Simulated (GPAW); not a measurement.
Planning a run of GPAW 26.7.0 on NaHF2 (R-3m). The input:

```python
import json
import numpy as np
from gpaw.mpi import world
from gpaw import GPAW

calc = GPAW('gs.gpw').fixed_density(kpts={'size': (8, 8, 8), 'gamma': True},
    nbands=73,
    convergence={'bands': 63},
    txt='nscf.txt')
calc.write('full.gpw', mode='all')
res = {}
kpts = calc.get_ibz_k_points()
res['kpts'] = kpts
res['eigenvalues'] = [calc.get_eigenvalues(kpt=k) for k in range(len(kpts))]
res['n_electrons'] = calc.get_number_of_electrons()

if world.rank == 0:
    with open('result.json', 'w') as f:
        json.dump(res, f, default=lambda x: x.tolist())
```

```sh
mpirun -n 4 gpaw python run.py
```

The stored states that it reads are on a 8×8×8 mesh. Symmetry: R-3m, No. 166, trigonal system. The conventional cell has a = 3.474 Å, b = 3.474 Å, c = 13.750 Å, α = 90.00°, β = 90.00°, γ = 120.00°. Nearest to Na lie 6 F at 2.32 Å. Nearest to H lie 2 F at 1.13 Å. Nearest to F lie 1 H at 1.13 Å and 3 Na at 2.32 Å. Farther neighbours and most contacts between anions are not listed.

How long will it take on 4 MPI ranks of Arm Neoverse V1, shared host, and how much memory?

It took 84 s; on shared hardware allow 42 s to 2.8 min. Peak host memory was 1.0 GiB.

[Paths, hosts, dates, memory and timing lines, banners, echoed tables and standing remarks are left out of the program output.]

[Logs are printed without paths, hosts, clocks, repeated set-up lines and the standing remarks that a program may print on its own settings, such as how far it seeks lower states.]

[Runs of the session that timed out or met a known fault of the program may be left out.]

[Hosts, paths, dates, database ids (printed as entryN), source tags and the programs' standing remarks are cut or masked in the printed files.]
